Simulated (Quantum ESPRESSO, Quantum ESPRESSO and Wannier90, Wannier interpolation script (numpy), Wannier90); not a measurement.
## Spin Hall response of Zr

How well does Zr turn a charge current into a spin current?

Program: Quantum ESPRESSO and Wannier90. Level of theory: PBE, plane waves, spinors with spin–orbit coupling; Wannier interpolation. Results are calculated unless marked as measured.

### Step 1. The structure

The structure is hexagonal, space group P6_3/mmc (No. 194). The conventional cell has a = 3.232 Å, b = 3.232 Å, c = 5.147 Å, α = 90.00°, β = 90.00°, γ = 120.00°. Zr has 12 Zr at 3.18 to 3.23 Å nearest.

The cell is taken from the Crystallography Open Database. 

### Step 2. SCF on spinors

Without spin–orbit coupling the spin Hall conductivity of a non-magnetic crystal vanishes, so the run uses two-component states. It also sets the energy scale for the windows of the Wannier step.

scf.in reads:

```
&control
  calculation = 'scf', prefix = 'w', outdir = './tmp', pseudo_dir = './pseudo'
/
&system
  ibrav = 0, nat = 2, ntyp = 1
  ecutwfc = 56
  occupations = 'smearing', smearing = 'fd', degauss = 0.003675
  nbnd = 55
  noncolin = .true., lspinorb = .true.
/
&electrons
  conv_thr = 1e-09, mixing_beta = 0.4, mixing_mode = 'plain', electron_maxstep = 100
/
CELL_PARAMETERS angstrom
 3.23200000 0.00000000 0.00000000
 -1.61600000 2.79899410 0.00000000
 0.00000000 0.00000000 5.14700000
ATOMIC_SPECIES
 Zr 1.0 Zr.upf
ATOMIC_POSITIONS crystal
 Zr 0.33333333 0.66666667 0.25000000
 Zr 0.66666667 0.33333333 0.75000000
K_POINTS automatic
 8 8 4 0 0 0
```

Launch:

```sh
OMP_NUM_THREADS=1 mpirun -n 4 pw.x -nk 4 -in scf.in > scf.out
```

Output:

```text
[excerpt: banner, timings and solver notes left out]
Program PWSCF v.7.5 starts
     bravais-lattice index     =            0
     lattice parameter (alat)  =       6.1076  a.u.
     unit-cell volume          =     314.2130 (a.u.)^3
     number of atoms/cell      =            2
     number of atomic types    =            1
     number of electrons       =        24.00
     number of Kohn-Sham states=           55
     kinetic-energy cutoff     =      56.0000  Ry
     charge density cutoff     =     224.0000  Ry
     scf convergence threshold =      1.0E-09
     mixing beta               =       0.4000
     number of iterations used =            8  plain     mixing
     Exchange-correlation= PBE
                           (   1   4   3   4   0   0   0)
     Non magnetic calculation with spin-orbit
     celldm(1)=   6.107595  celldm(2)=   0.000000  celldm(3)=   0.000000
     celldm(4)=   0.000000  celldm(5)=   0.000000  celldm(6)=   0.000000
     crystal axes: (cart. coord. in units of alat)
               a(1) = (   1.000000   0.000000   0.000000 )
               a(2) = (  -0.500000   0.866025   0.000000 )
               a(3) = (   0.000000   0.000000   1.592512 )
     reciprocal axes: (cart. coord. in units 2 pi/alat)
               b(1) = (  1.000000  0.577350 -0.000000 )
               b(2) = (  0.000000  1.154701  0.000000 )
               b(3) = (  0.000000 -0.000000  0.627939 )
     PseudoPot. # 1 for Zr read from file:
     ./pseudo/Zr.upf
     Pseudo is Norm-conserving + core correction, Zval = 12.0
     Generated using ONCVPSP code by D. R. Hamann
     atomic species   valence    mass     pseudopotential
     Zr               12.00     1.00000     Zr( 1.00)
     24 Sym. Ops., with inversion, found (12 have fractional translation)
   Cartesian axes
     site n.     atom                  positions (alat units)
         1        Zr     tau(   1) = (  -0.0000000   0.5773503   0.3981281  )
         2        Zr     tau(   2) = (   0.5000000   0.2886751   1.1943843  )
     number of k points=    30  Fermi-Dirac smearing, width (Ry)=  0.0037
                       cart. coord. in units 2pi/alat
        k(    1) = (   0.0000000   0.0000000   0.0000000), wk =   0.0039062
        k(    2) = (   0.0000000   0.0000000   0.1569847), wk =   0.0078125
        k(    3) = (   0.0000000   0.0000000  -0.3139693), wk =   0.0039062
        k(    4) = (   0.0000000   0.1443376   0.0000000), wk =   0.0234375
        k(    5) = (   0.0000000   0.1443376   0.1569847), wk =   0.0468750
        k(    6) = (   0.0000000   0.1443376  -0.3139693), wk =   0.0234375
        k(    7) = (   0.0000000   0.2886751   0.0000000), wk =   0.0234375
[... cut ...]
   -12.2658 -12.2658 -12.2259 -12.2259 -12.1589 -12.1589 -11.9989 -11.9989
    12.0325  12.0325  12.4903  12.4903  12.5944  12.5944  13.1799  13.1799
    14.3132  14.3132  14.5736  14.5736  15.8323  15.8323  18.2461  18.2461
    18.7476  18.7476  18.8903  18.8903  20.5263  20.5263  20.8127  20.8127
    21.5321  21.5321  24.7701  24.7701  26.2133  26.2133  26.4389  26.4389
    26.5403  26.5403  27.6098  27.6098  27.9108  27.9108  33.0420
          k = 0.2500 0.5774 0.1570 (  2231 PWs)   bands (ev):
   -34.5364 -34.5364 -34.5215 -34.5215 -13.9381 -13.9381 -13.9110 -13.9110
   -12.3652 -12.3652 -12.2222 -12.2222 -12.0871 -12.0871 -11.9433 -11.9433
    11.9999  11.9999  12.7531  12.7531  12.8647  12.8647  12.9076  12.9076
    14.1682  14.1682  14.4349  14.4349  15.8363  15.8363  17.5472  17.5472
    18.3404  18.3404  18.9270  18.9270  20.8830  20.8830  21.0884  21.0884
    22.9249  22.9249  24.3146  24.3146  24.6601  24.6601  26.2301  26.2301
    27.6333  27.6333  28.1139  28.1139  29.2430  29.2430  32.6270
          k = 0.2500 0.5774-0.3140 (  2236 PWs)   bands (ev):
   -34.5289 -34.5289 -34.5289 -34.5289 -13.9494 -13.9494 -13.9221 -13.9221
   -12.4160 -12.4160 -12.2305 -12.2305 -12.0493 -12.0493 -11.8900 -11.8900
    12.2200  12.2200  12.2521  12.2521  13.2524  13.2524  13.2912  13.2912
    14.0454  14.0454  14.0882  14.0882  16.1808  16.1808  16.2529  16.2529
    18.6271  18.6271  18.6362  18.6362  21.5920  21.5920  21.5922  21.5922
    23.6814  23.6814  23.7007  23.7007  24.8753  24.8753  24.9189  24.9189
    28.5257  28.5257  28.5295  28.5295  30.8925  30.8976  30.8997
     the Fermi energy is    14.1636 ev
!    total energy              =    -202.48186088 Ry
     estimated scf accuracy    <          1.4E-10 Ry
     smearing contrib. (-TS)   =      -0.00103198 Ry
     internal energy E=F+TS    =    -202.48082889 Ry
     The total energy is F=E-TS. E is the sum of the following terms:
     one-electron contribution =     -35.63590161 Ry
     hartree contribution      =      27.36207457 Ry
     xc contribution           =     -40.06962114 Ry
     ewald contribution        =    -154.13738072 Ry
     convergence has been achieved in   8 iterations
     XML data file, charge density, pseudopotentials, collected wavefunctions
     Called by init_run:
     Called by electrons:
     Called by c_bands:
     Called by *egterg:
     Called by h_psi:
                                        0.00s GPU  (     290 calls)
     General routines
     Parallel routines
=------------------------------------------------------------------------------=
   JOB DONE.
=------------------------------------------------------------------------------=
=------------------------------------------------------------------------------=
   JOB DONE.
=------------------------------------------------------------------------------=
```

It took 21 s on 4 MPI ranks of Intel Xeon Platinum 8488C (Sapphire Rapids), shared host; 81 s of CPU time.

Numbers from this step:

```yaml
fermi_energy: 14.16 eV
```

The run, held to time reversal, converged; its Fermi energy lies at 14.16 eV on this program's zero.

### Step 3. States along a path

A path that lies mostly off the mesh serves as the test of the interpolation.

bands.in reads:

```
&control
  calculation = 'bands', prefix = 'w', outdir = './tmp', pseudo_dir = './pseudo', verbosity = 'low'
/
&system
  ibrav = 0, nat = 2, ntyp = 1
  ecutwfc = 56
  occupations = 'smearing', smearing = 'fd', degauss = 0.003675
  nbnd = 55
  noncolin = .true., lspinorb = .true.
/
&electrons
  conv_thr = 1e-09, mixing_beta = 0.4, mixing_mode = 'plain', electron_maxstep = 100, diago_full_acc = .true.
/
CELL_PARAMETERS angstrom
 3.23200000 0.00000000 0.00000000
 -1.61600000 2.79899410 0.00000000
 0.00000000 0.00000000 5.14700000
ATOMIC_SPECIES
 Zr 1.0 Zr.upf
ATOMIC_POSITIONS crystal
 Zr 0.33333333 0.66666667 0.25000000
 Zr 0.66666667 0.33333333 0.75000000
K_POINTS crystal_b
6
 0.00000000 0.00000000 0.00000000 10
 0.50000000 -0.00000000 0.00000000 10
 0.33333333 0.33333333 0.00000000 10
 0.00000000 0.00000000 0.00000000 10
 0.00000000 0.00000000 0.50000000 10
 0.50000000 -0.00000000 0.50000000 10
```

Launch:

```sh
OMP_NUM_THREADS=1 mpirun -n 4 pw.x -nk 4 -in bands.in > bands.out
```

Output:

```text
[excerpt: banner, timings and solver notes left out]
[banner, memory and clock lines left out]
     bravais-lattice index     =            0
     lattice parameter (alat)  =       6.1076  a.u.
     unit-cell volume          =     314.2130 (a.u.)^3
     number of atoms/cell      =            2
     number of atomic types    =            1
     number of electrons       =        24.00
     number of Kohn-Sham states=           55
     kinetic-energy cutoff     =      56.0000  Ry
     charge density cutoff     =     224.0000  Ry
     Exchange-correlation= PBE
[...]
-34.5378 -34.5378 -34.5378 -34.5378 -13.9342 -13.9342 -13.9342 -13.9342
   -12.3119 -12.3119 -12.3119 -12.3119 -11.8986 -11.8986 -11.8986 -11.8986
    11.2599  11.2599  11.2599  11.2599  13.0703  13.0703  13.0703  13.0703
    15.7458  15.7458  15.7458  15.7458  16.3360  16.3360  16.3360  16.3360
    19.2344  19.2344  19.2344  19.2344  19.3544  19.3544  19.3544  19.3544
    23.2744  23.2744  23.2744  23.2744  27.0316  27.0316  27.0316  27.0316
    27.4882  27.4882  27.4882  27.4882  30.3529  30.3529  30.3529
     XML data file, pseudopotentials, collected wavefunctions
                                        0.00s GPU  (     492 calls)
                                        0.00s GPU  (     492 calls)
```

Wall time 26 s (4 MPI ranks).

### Step 4. Non-self-consistent run

This interface needs every point of a uniform mesh, without symmetry, and many empty states for the outer window.

nscf.in reads:

```
&control
  calculation = 'nscf', prefix = 'w', outdir = './tmp', pseudo_dir = './pseudo', verbosity = 'low'
/
&system
  ibrav = 0, nat = 2, ntyp = 1
  ecutwfc = 56
  occupations = 'smearing', smearing = 'fd', degauss = 0.003675
  nbnd = 90
  noncolin = .true., lspinorb = .true.
  nosym = .true., noinv = .true.
/
&electrons
  conv_thr = 1e-09, mixing_beta = 0.4, mixing_mode = 'plain', electron_maxstep = 100, diago_full_acc = .true.
/
CELL_PARAMETERS angstrom
 3.23200000 0.00000000 0.00000000
 -1.61600000 2.79899410 0.00000000
 0.00000000 0.00000000 5.14700000
ATOMIC_SPECIES
 Zr 1.0 Zr.upf
ATOMIC_POSITIONS crystal
 Zr 0.33333333 0.66666667 0.25000000
 Zr 0.66666667 0.33333333 0.75000000
K_POINTS crystal
75
 0.0000000000 0.0000000000 0.0000000000 0.01333333
 0.0000000000 0.0000000000 0.3333333333 0.01333333
 0.0000000000 0.0000000000 0.6666666667 0.01333333
 ... (the rest of the uniform mesh)
```

Launch:

```sh
OMP_NUM_THREADS=1 mpirun -n 4 pw.x -nk 4 -in nscf.in > nscf.out
```

Output:

```text
[excerpt: banner, timings and solver notes left out]
[banner, memory and clock lines left out]
     bravais-lattice index     =            0
     lattice parameter (alat)  =       6.1076  a.u.
     unit-cell volume          =     314.2130 (a.u.)^3
     number of atoms/cell      =            2
     number of atomic types    =            1
     number of electrons       =        24.00
     number of Kohn-Sham states=           90
     kinetic-energy cutoff     =      56.0000  Ry
     charge density cutoff     =     224.0000  Ry
[...]
33.1002  33.1002  33.6820  33.6820  35.5314  35.5314  35.6476  35.6476
    36.9458  36.9458  37.2815  37.2815  39.2968  39.2968  40.0747  40.0747
    40.2265  40.2265  42.2972  42.2972  42.5284  42.5284  42.8324  42.8324
    44.0706  44.0706  45.5930  45.5930  47.5917  47.5917  47.6210  47.6210
    48.4954  48.4954
     the Fermi energy is    13.9955 ev
     (compare with:    14.1636 eV, computed in scf)
     XML data file, pseudopotentials, collected wavefunctions
                                        0.00s GPU  (     695 calls)
                                        0.00s GPU  (     695 calls)
```

It took 72 s on 4 MPI ranks; 4.8 min of CPU time.

### Step 5. Overlaps, projections and spin matrices

Overlaps between neighbouring points give spreads and the position operator; the spin matrices serve the spin current.

pw2wan.in reads:

```
&inputpp
  outdir = './tmp', prefix = 'w', seedname = 'w'
  write_mmn = .true., write_amn = .true., write_spn = .true., spn_formatted = .true.
/
```

Launch:

```sh
OMP_NUM_THREADS=1 mpirun -n 4 pw2wannier90.x -in pw2wan.in > pw2wannier90.out
```

Output:

```text
[excerpt: banner, timings and solver notes left out]
[banner, memory and clock lines left out]
     Reading nscf_save data
     ./tmp/w.save/
     IMPORTANT: XC functional enforced from input :
     Exchange-correlation= PBE
                           (   1   4   3   4   0   0   0)
     Any further DFT definition will be discarded
     Please, verify this is what you really want
     Reading collected, re-writing distributed wavefunctions
      Spin CASE ( non-collinear )
  Wannier mode is: standalone
  -----------------
  *** Reading nnkp
  -----------------
[...]
-0.000005    0.577353    0.398128  1  1  1    1.000000
[... cut ...]
  *** Compute  A projections
  Number of local k points =       75
  AMN calculated
  ---------------
  *** Compute  M
  ---------------
  Number of local k points =       75
  MMN calculated
  ------------------
  *** Compute  Spin
  ------------------
  Number of local k points =       75
  SPIN calculated
  *** Orbital terms are not computed
  *** SHC terms are not computed
  ----------------
  *** Write bands
  ----------------
  *** Plot info is not printed
  *** Parity info is not printed
  ------------
  *** Stop pp
  ------------
     Internal routines:
     Internal routines:
```

Run time: 21 s. Hardware: 4 MPI ranks; 84 s of CPU time.

### Step 6. Subspace and localisation

Wannier90 first disentangles the subspace, then fixes the gauge.

w.win reads:

```
num_wann = 36
num_bands = 74
exclude_bands = 1-16
dis_win_max = 47.29
dis_froz_max = 17.16
dis_num_iter = 200
dis_conv_tol = 1e-7
dis_mix_ratio = 0.8
num_iter = 200
conv_tol = 1e-6
conv_window = 4
num_print_cycles = 50
guiding_centres = true
spinors = true
spn_formatted = true
write_u_matrices = true
begin projections
f=0.333333,0.666667,0.250000:s;p;d
f=0.666667,0.333333,0.750000:s;p;d
end projections
begin unit_cell_cart
ang
 3.23200000 0.00000000 0.00000000
 -1.61600000 2.79899410 0.00000000
 0.00000000 0.00000000 5.14700000
end unit_cell_cart
begin atoms_frac
Zr 0.33333333 0.66666667 0.25000000
Zr 0.66666667 0.33333333 0.75000000
end atoms_frac
mp_grid = 5 5 3
begin kpoints
 0.0000000000 0.0000000000 0.0000000000
 0.0000000000 0.0000000000 0.3333333333
 0.0000000000 0.0000000000 0.6666666667
 ... (the rest of the uniform mesh)
end kpoints
```

Launch:

```sh
OMP_NUM_THREADS=1 mpirun -n 4 wannier90.x w > wannier90.out
```

Output:

```text
[excerpt: banners, tables of k-points and intermediate centres left out]
                                    SYSTEM
                                    ------
                              Lattice Vectors (Ang)
                    a_1     3.232000   0.000000   0.000000
                    a_2    -1.616000   2.798994   0.000000
                    a_3     0.000000   0.000000   5.147000
                   Unit Cell Volume:      46.56156  (Ang^3)
                        Reciprocal-Space Vectors (Ang^-1)
                    b_1     1.944055   1.122401  -0.000000
                    b_2     0.000000   2.244801   0.000000
                    b_3     0.000000  -0.000000   1.220747
 *----------------------------------------------------------------------------*
 |   Site       Fractional Coordinate          Cartesian Coordinate (Ang)     |
 +----------------------------------------------------------------------------+
 | zr   1   0.33333   0.66667   0.25000   |   -0.00000   1.86600   1.28675    |
 | zr   2   0.66667   0.33333   0.75000   |    1.61600   0.93300   3.86025    |
 *----------------------------------------------------------------------------*
                                ------------
                                K-POINT GRID
                                ------------
             Grid size =  5 x  5 x  3      Total points =   75
 *---------------------------------- MAIN ------------------------------------*
 |  Number of Wannier Functions               :                36             |
 |  Number of Objective Wannier Functions     :                36             |
 |  Number of input Bloch states              :                74             |
[... cut ...]
  WF centre and spread    4  ( -0.205113,  2.169796,  1.961541 )     1.57394714
  WF centre and spread    5  ( -0.809220,  1.998738,  1.053149 )     1.58420658
  WF centre and spread    6  ( -0.807154,  1.996330,  1.050892 )     1.58381175
  WF centre and spread    7  (  0.083261,  2.578117,  1.245589 )     1.49858338
  WF centre and spread    8  (  0.083499,  2.579140,  1.245618 )     1.49850402
  WF centre and spread    9  (  0.146194,  2.050845,  0.670256 )     1.55115136
  WF centre and spread   10  (  0.143156,  2.050090,  0.670860 )     1.55098366
  WF centre and spread   11  (  0.038181,  1.923344,  1.396005 )     1.33182637
  WF centre and spread   12  (  0.048470,  1.923905,  1.399986 )     1.33314881
  WF centre and spread   13  ( -0.043548,  1.225366,  1.789401 )     1.51511000
  WF centre and spread   14  ( -0.042102,  1.225384,  1.789791 )     1.51518108
  WF centre and spread   15  (  0.840343,  1.856326,  1.352298 )     1.57834940
  WF centre and spread   16  (  0.841304,  1.857791,  1.351257 )     1.57807172
  WF centre and spread   17  ( -0.051944,  1.793635,  1.287175 )     1.31856605
  WF centre and spread   18  ( -0.051806,  1.793652,  1.287259 )     1.31867041
  WF centre and spread   19  (  1.620832,  1.594000,  3.398504 )     1.50742498
  WF centre and spread   20  (  1.620238,  1.593990,  3.398942 )     1.50719493
  WF centre and spread   21  (  1.819041,  0.629225,  4.535459 )     1.57453049
  WF centre and spread   22  (  1.836227,  0.629236,  4.531845 )     1.57168853
  WF centre and spread   23  (  2.423461,  0.802219,  3.624719 )     1.58381079
  WF centre and spread   24  (  2.420433,  0.805516,  3.621310 )     1.58279034
  WF centre and spread   25  (  1.532556,  0.219928,  3.819097 )     1.49863257
  WF centre and spread   26  (  1.532049,  0.218256,  3.818894 )     1.49857253
  WF centre and spread   27  (  1.472434,  0.748858,  3.244421 )     1.55121690
  WF centre and spread   28  (  1.477033,  0.750344,  3.245802 )     1.55005379
  WF centre and spread   29  (  1.569198,  0.875175,  3.972866 )     1.33294397
  WF centre and spread   30  (  1.554727,  0.873859,  3.979769 )     1.33547260
  WF centre and spread   31  (  1.658381,  1.573634,  4.363230 )     1.51520115
  WF centre and spread   32  (  1.656300,  1.573501,  4.363904 )     1.51601721
  WF centre and spread   33  (  0.774802,  0.941455,  3.924817 )     1.57808875
  WF centre and spread   34  (  0.773553,  0.939754,  3.922288 )     1.57767350
  WF centre and spread   35  (  1.667822,  1.005356,  3.860745 )     1.31863986
  WF centre and spread   36  (  1.667756,  1.005352,  3.860877 )     1.31878764
  Sum of centres and spreads ( 29.087712, 50.381776, 92.652410 )    53.84041030
         Spreads (Ang^2)       Omega I      =    41.675161880
        ================       Omega D      =     0.042342712
                               Omega OD     =    12.122905829
    Final Spread (Ang^2)       Omega Total  =    53.840410421
 Writing checkpoint file w.chk... done
 *---------------------------------------------------------------------------*
 |                               PLOTTING                                    |
 *---------------------------------------------------------------------------*
 *===========================================================================*
 *===========================================================================*
 All done: wannier90 exiting
```

Hardware: 4 MPI ranks.

This step gave:

```yaml
gauge_invariant_spread: 41.68 Å²
diagonal_spread: 0.04234 Å²
off_diagonal_spread: 12.12 Å²
total_spread: 53.84 Å²
```

(Part 1 of 2 ends here.)

[Logs and program files are shortened in this print: banners, set-up blocks, solver, clock and traceback lines can be left out without a mark of their own.]

[Logs are printed without paths, hosts, clocks, repeated set-up lines and the standing remarks that a program may print on its own settings, such as how far it seeks lower states.]

[Hosts, paths, dates, database ids (printed as entryN), source tags and the programs' standing remarks are cut or masked in the printed files.]

[Where a cell is said to come from a database of computed structures, the database is the Materials Project.]

[Lattice constants of own cells that a recipe calls measured were typed without a cited source.]
